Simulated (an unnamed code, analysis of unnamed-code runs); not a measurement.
**S_i (8-fold void) in MgS (Fm-3m): charge-transition levels and formation energies**

Wanted: the transition levels of a self-interstitial in MgS (Fm-3m), from a cell of 54 host atoms with 1 S put in.

Program: the unnamed code. Level of theory: place-levels on PBEsol runs: charge-transition levels and formation energies with image-charge correction and potential alignment at the atomic sites. Results are calculated unless marked as measured.

## 1. The structure

The cell holds 55 atoms: 27 Mg and 28 S. Its edges and angles: a = 10.992 Å, b = 10.992 Å, c = 10.992 Å, α = 60.0°, β = 60.0°, γ = 60.0°. It derives from MgS (space group Fm-3m). Nearest the centre at fractional (0.250, 0.250, 0.917): S55 at 0.00 Å, Mg25 at 2.24 Å, S2 at 2.24 Å, S12 at 2.24 Å, Mg19 at 2.24 Å, Mg7 at 2.24 Å, S24 at 2.24 Å, Mg29 at 2.24 Å.

As a file:

```xyz
55
Lattice="0.0000 7.7729 7.7729 7.7729 0.0000 7.7729 7.7729 7.7729 0.0000" Properties=species:S:1:pos:R:3 pbc="T T T"
Mg    0.0000    0.0000    0.0000
S     2.5910    2.5910    2.5910
Mg    2.5910    2.5910    0.0000
S     5.1819    5.1819    2.5910
Mg    5.1819    5.1819    0.0000
S     7.7729    7.7729    2.5910
Mg    2.5910    0.0000    2.5910
S     5.1819    2.5910    5.1819
Mg    5.1819    2.5910    2.5910
S     7.7729    5.1819    5.1819
Mg    7.7729    5.1819    2.5910
S    10.3638    7.7729    5.1819
Mg    5.1819    0.0000    5.1819
S     7.7729    2.5910    7.7729
Mg    7.7729    2.5910    5.1819
S    10.3638    5.1819    7.7729
Mg   10.3638    5.1819    5.1819
S    12.9548    7.7729    7.7729
Mg    0.0000    2.5910    2.5910
S     2.5910    5.1819    5.1819
Mg    2.5910    5.1819    2.5910
S     5.1819    7.7729    5.1819
Mg    5.1819    7.7729    2.5910
S     7.7729   10.3638    5.1819
Mg    2.5910    2.5910    5.1819
S     5.1819    5.1819    7.7729
Mg    5.1819    5.1819    5.1819
S     7.7729    7.7729    7.7729
Mg    7.7729    7.7729    5.1819
S    10.3638   10.3638    7.7729
Mg    5.1819    2.5910    7.7729
S     7.7729    5.1819   10.3638
Mg    7.7729    5.1819    7.7729
S    10.3638    7.7729   10.3638
Mg   10.3638    7.7729    7.7729
S    12.9548   10.3638   10.3638
Mg    0.0000    5.1819    5.1819
S     2.5910    7.7729    7.7729
Mg    2.5910    7.7729    5.1819
S     5.1819   10.3638    7.7729
Mg    5.1819   10.3638    5.1819
S     7.7729   12.9548    7.7729
Mg    2.5910    5.1819    7.7729
S     5.1819    7.7729   10.3638
Mg    5.1819    7.7729    7.7729
S     7.7729   10.3638   10.3638
Mg    7.7729   10.3638    7.7729
S    10.3638   12.9548   10.3638
Mg    5.1819    5.1819   10.3638
S     7.7729    7.7729   12.9548
Mg    7.7729    7.7729   10.3638
S    10.3638   10.3638   12.9548
Mg   10.3638   10.3638   10.3638
S    12.9548   12.9548   12.9548
S     9.0683    9.0683    3.8864
```

Known beforehand: the electronic dielectric constant, 5.53, and the static one, 14.81, from a response run on this crystal (DFPT, PBEsol) at that run's own cell.

The cell's shortest repeat is 11.0 Å.

## 2. What was run first

Levels follow from differences of total energies between charge states, each relaxed by itself.

Each atom starts 0.05 Å or so off its site in a random direction: a symmetric start keeps its symmetry, and would miss off-centre moves and Jahn–Teller distortions. Forces are taken at the zone centre alone. The cell holds 2 electrons more than the neutral one, with a uniform background that keeps it neutral on the whole.

The sampling was tested on the host first: at the k-points planned (1x1x1 Gamma-centred) its energy lies 0.124 eV an atom from the dense-mesh value, so the final energies take a denser sampling.

One state's input; the others differ in charge, spin, start and seed, and in occupations where the table says so.

qm2.relax_smeared/input.yaml

```yaml
crystal:
  lattice:
    - [0.0, 2.59095128, 2.59095128]
    - [2.59095128, 0.0, 2.59095128]
    - [2.59095128, 2.59095128, 0.0]
  atoms:
    - { symbol: Mg, position: [0.0, 0.0, 0.0] }
    - { symbol: S, position: [0.5, 0.5, 0.5] }
  supercell: [3, 3, 3]
  defects: [{ interstitial: { symbol: S, position: [0.25, 0.25, 0.916667] } }]
total_charge: -2
basis:
  ecutwfc: 420
  xc_grid: 2
hamiltonian:
  xc: pbesol
kpoints:
  mp_grid: { grid: [1, 1, 1] }
scf:
  occupations: { method: fermi_dirac, width: 0.01 }
  max_iter: 80
output:
  forces: true
  charged_corrections: { epsilon: 5.53, static_epsilon: 14.81 }
relax:
  f_tol: 0.01
  max_steps: 80
  random_displacement: { amplitude: 0.05, seed: 8958 }
checkpoint:
  write: "../qm2.relax_smeared.run"
  compress: false
  write_wavefunctions: true
  write_every: 100000
```

Run with:

```
$ dft run input.yaml --threads 4 --pin off --max-ram 7536MiB --backend cpu --events-out ev --progress --plain --runs-dir out
```

Defect states can disperse in a cell of this size, so the energy is taken again at a 2×2×2 shifted mesh, on the relaxed structure.

The run of this state that the levels use, under PBEsol:

qm2.point/input.yaml

```yaml
crystal:
  checkpoint: "../qm2.relax_smeared.run"
  host: checkpoint
total_charge: -2
basis:
  ecutwfc: 420
  xc_grid: 2
hamiltonian:
  xc: pbesol
kpoints:
  mp_grid: { grid: [2, 2, 2], shift: [0.5, 0.5, 0.5] }
scf:
  occupations: { method: fermi_dirac, width: 0.01 }
  max_iter: 80
output:
  forces: true
  eigenvalues: true
  charged_corrections:
    epsilon: 5.53
    static_epsilon: 14.81
    defect_position: [0.25, 0.25, 0.916667]
  eigenstates: { localisation: true }
  populations: true
  band_densities: [{ bands: [v1, v1] }, { bands: [c1, c1] }]
  write_density: true
  write_potential: true
  volumetric_format: npy
checkpoint:
  read: "../qm2.relax_smeared.run"
  write: "../qm2.point.run"
  compress: false
  write_wavefunctions: false
  write_every: 100000
```

Relaxations under PBEsol at the zone centre alone; times on 4 threads of Arm Neoverse N1, shared host:

```csv
charge,moment (μB),occupations,outcome,steps,largest displacement against the far atoms (Å),time
−2,0,fermi-dirac,converged,6,0.49,48 s
−1,1,fermi-dirac,converged,11,1.11,3.1 min
```

Single points under PBEsol at a 2×2×2 shifted mesh; times on 4 threads of Arm Neoverse N1, shared host:

```csv
charge,moment (μB),occupations,outcome,time
−2,0,fermi-dirac,converged,2.3 min
−1,1,fermi-dirac,converged,3.7 min
```

Distances (Å) from S55 to the nearest atoms after relaxation with PBEsol:

```csv
charge,moment (μB),1.,2.,3.,4.,5.,6.
−2,0,Mg 2.34,Mg 2.34,Mg 2.34,Mg 2.34,S 2.73,S 2.73
−1,1,S 2.24,Mg 2.33,Mg 2.33,Mg 2.33,S 2.97,S 2.97
```

## 3. Levels against the band edges, PBEsol

A charged cell interacts with its images and the background, and its potential has another zero than the host's. place-levels removes the first by a point-charge model, screened by the static dielectric constant since the ions have relaxed around the charge, and the second by comparing potentials at atoms far from the defect.

The host is a run of the defect-free crystal in the same cutoffs, grids and k-points, so that basis and sampling errors cancel in part in the differences. The host is run in a cell of 2 atoms on a matching mesh. Its band edges are searched through the zone by a band path, so the gap is smaller than, or equal to, that on the mesh. Chemical potentials are energies per atom of S (S12 rings, Pnnm, not the stable S8 form), run with the same functional and cutoff.

levels.point.yaml

```yaml
host:
  run: host.point.run
states: [qm2.point.run, qm1_M1.point.run]
geometry_from:
  qm2.point.run: qm2.relax_smeared.run
  qm1_M1.point.run: qm1_M1.relax_smeared.run
chemical_potentials:
  S:
    energy: -884.879081
    dataset: "<sha256 of the dataset>"
epsilon: 5.53
static_epsilon: 14.81
vertical:
  - { from: qm2.point.run, to: qm2.point_neutral.run }
  - { from: qm1_M1.point.run, to: qm1_M1.point_neutral.run }
```

Run with:

```
$ dft place-levels levels.point.yaml -- --threads 4 --pin off --max-ram 7536MiB
```

Numbers of over 12 decimals in the logs are rounded to 6 here.

Log:

```text
[... repeated set-up lines and file paths are left out, and long positions are rounded to six places ...]
(-1/-2) 3.190 eV above the valence edge, in the conduction band
formation energy of charge -1: +6.129 eV with the Fermi level at the valence edge
formation energy of charge -2: +9.319 eV with the Fermi level at the valence edge
vertical -2 to 0: no energy, since no alignment is typed
  the change from vertical[0].from (qm2.point.run) to vertical[0].to (qm2.point_neutral.run): by its potential at epsilon 5.53 it stands at 0.187 0.187 0.853, with an rms radius of about 2.2 Å (1.3 1.2 1.3 Å across the planes of the cell's vectors); [...]
vertical -1 to 0: no energy, since no alignment is typed
  the change from vertical[1].from (qm1_M1.point.run) to vertical[1].to (qm1_M1.point_neutral.run): by its potential at epsilon 5.53 it stands at 0.496 0.168 0.835, with an rms radius of about 3.0 Å (2.7 1.0 1.0 Å across the planes of the cell's vectors); [...]
  edges by pbesol, gap 2.727 eV; the host is sampled to repeats of 21.98 Å
  the defect's cells are sampled to repeats of 21.98 Å, like sampling
  charge -1: -76470.0553 eV with its correction of -0.062 eV, at epsilon 14.81, aligned at sites: +0.2055 eV, mean over 22 atomic sites at or beyond 5.50 Å from the defect at [0.2500, 0.2500, 0.9167], with +0.000000 for the charge's moments and without [...]
  states[1] (qm1_M1.point.run): levels filled in part (TS 0.003 eV): its energy is of no whole electron's
  charge -2: -76460.3872 eV with its correction of +0.319 eV, at epsilon 14.81, aligned at sites: +0.1274 eV, mean over 22 atomic sites at or beyond 5.50 Å from the defect at [0.2500, 0.2500, 0.9167], with +0.000000 for the charge's moments and without [...]
  of states[1] (qm1_M1.point.run): it parts from the run at its places by a charge that spreads by about 2.7 Å along one vector (1.6 Å or more is wide), by its potential at epsilon 5.53, taken for that of held ions (one typed too small widens it), where the [...]
  of states[0] (qm2.point.run): it parts from the run that its charge is read beside by 2 carriers, of which the mean alone is read, by its potential at epsilon 5.53, taken for that of held ions (one typed too small widens it): that is narrow, but one of them [...]
  of vertical[0].from (qm2.point.run): its displacements don't fall off away from the defect: farther atoms stand 0.026 Å off the host's places. [...]
  vertical[0].to (qm2.point_neutral.run): levels filled in part (TS 0.019 eV): its energy is of no whole electron's
  of vertical[0].to (qm2.point_neutral.run): its displacements don't fall off away from the defect: farther atoms stand 0.026 Å off the host's places. [...]
  vertical[1].from (qm1_M1.point.run): levels filled in part (TS 0.003 eV): its energy is of no whole electron's
  of vertical[1].from (qm1_M1.point.run): its displacements don't fall off away from the defect: farther atoms stand 0.058 Å off the host's places. [...]
  of vertical[1].to (qm1_M1.point_neutral.run): its displacements don't fall off away from the defect: farther atoms stand 0.058 Å off the host's places. [...]
```

Elapsed: 0.45 s, on 4 threads of Arm Neoverse N1, shared host.

Levels between the charges placed, in eV above the valence top:

```csv
,gap (eV),(−1/−2)
PBEsol,2.73,3.19
```

Corrections by state:

```csv
charge,moment (μB),image terms and alignment (eV),band filling (eV),ε used,"over the lowest of its charge, as the program ranks them, band filling apart (eV)"
−1,1.0,-0.062,-,14.81,0.000
−2,0.0,0.319,-,14.81,0.000
```

The charged structures listed were also run neutral, and place-levels reads from each pair, by the potential or the spins, how wide the charge is by which they differ; that can be the carrier of either run.

```csv
charge,rms radius (Å),spread where it is widest against the cell (Å),wide from (Å),reading
−1,3.0,2.71,1.55,wide
−2,2.2,1.25,1.55,narrow
```

The neutral runs of these pairs need not share the spin of the lowest neutral state, and very wide values only mean spread over the cell.

From the program's caveats on the states, each cut to its opening words:

- charge −1 (1 μB): it parts from the run at its places by a charge that spreads by about 2.7 Å along one vector (1.6 Å or more is wide), by its potential at epsilon 5.53, taken [...]
- charge −1 (1 μB): its alignment with the host at atomic sites is doubtful: a part of the defect, S at [0.6204, 0.1262, 0.7931], stands 3.32 Å off the defect's place or the [...]
- charge −1 (1 μB): its alignment with the host at atomic sites is doubtful: the mean over the far sites moves by +0.1627 eV from their farther parts to their nearer, more than [...]
- charge −1 (1 μB): its displacements don't fall off away from the defect: farther atoms stand 0.058 Å off the host's places
- charge −2: it parts from the run that its charge is read beside by 2 carriers, of which the mean alone is read, by its potential at epsilon 5.53, taken for that of held [...]
- charge −2: its alignment with the host at atomic sites is doubtful: the mean over the far sites moves by +0.2482 eV from their farther parts to their nearer, more than [...]
- charge −2: its displacements don't fall off away from the defect: farther atoms stand 0.026 Å off the host's places

The host's formation energy from the elements is -1.493 eV per atom; it sets how far the chemical potentials can move.

Formation energies (eV), Mg-rich (Δμ(Mg) = 0.00 eV, Δμ(S) = -2.99 eV):

```csv
charge,Fermi level at the valence top,at the conduction bottom
−1,9.11,6.39
−2,12.30,6.85
```

Formation energies (eV), S-rich (Δμ(S) = 0.00 eV, Δμ(Mg) = -2.99 eV):

```csv
charge,Fermi level at the valence top,at the conduction bottom
−1,6.13,3.40
−2,9.32,3.87
```

## 4. Outcome

| Property | Result |
| --- | --- |
| gap of the host | 2.73 eV (PBEsol) |
| level (minus 1/minus 2) | 3.19 eV above the valence top, past the conduction bottom |
| lowest of the charges placed, just above the valence top (0.02 eV) | −1 |
| lowest of the charges placed, just below the conduction bottom (0.02 eV) | −1 |
| lowest formation energy at mid-gap of the charges run, Mg-rich | 7.75 eV |
| lowest formation energy at mid-gap of the charges run, S-rich | 4.77 eV |

**Reading.** Of the charges placed (−2 and −1), −1 is the lowest from 0.02 eV above the valence top to 0.02 eV below the conduction bottom, a gap of 2.73 eV. Charges above −1 were not placed, so these runs say nothing of levels that involve them. States placed: −1 at 1 μB; −2 at 0 μB. Other spin states or structures, where not listed, weren't placed. At charge −1 the atom put in ends up to 1.1 Å from its starting place, so the name tells the start alone and the levels can join different sites. The program doubts the alignment of potentials for at least one state, a sign that the cell is small. What this leaves open: PBEsol makes the gap too small and tends to spread out bound carriers; force components of up to 0.15 eV/Å remain in a run at the final settings.

[Logs are printed without paths, hosts, clocks, repeated set-up lines and the standing remarks that a program may print on its own settings, such as how far it seeks lower states.]

[Hosts, paths, dates, database ids (printed as entryN), source tags and the programs' standing remarks are cut or masked in the printed files.]

[Where a table of states has a column of steps, it counts the stored structures, which are thinned; the runs took as many ionic steps or more.]

[A defect's name tells the site on which it was built; relaxed atoms can leave that site.]

[For some hosts the program warned that the k-mesh of the response run may be too coarse for force constants and the static dielectric constant; such warnings are not shown here.]
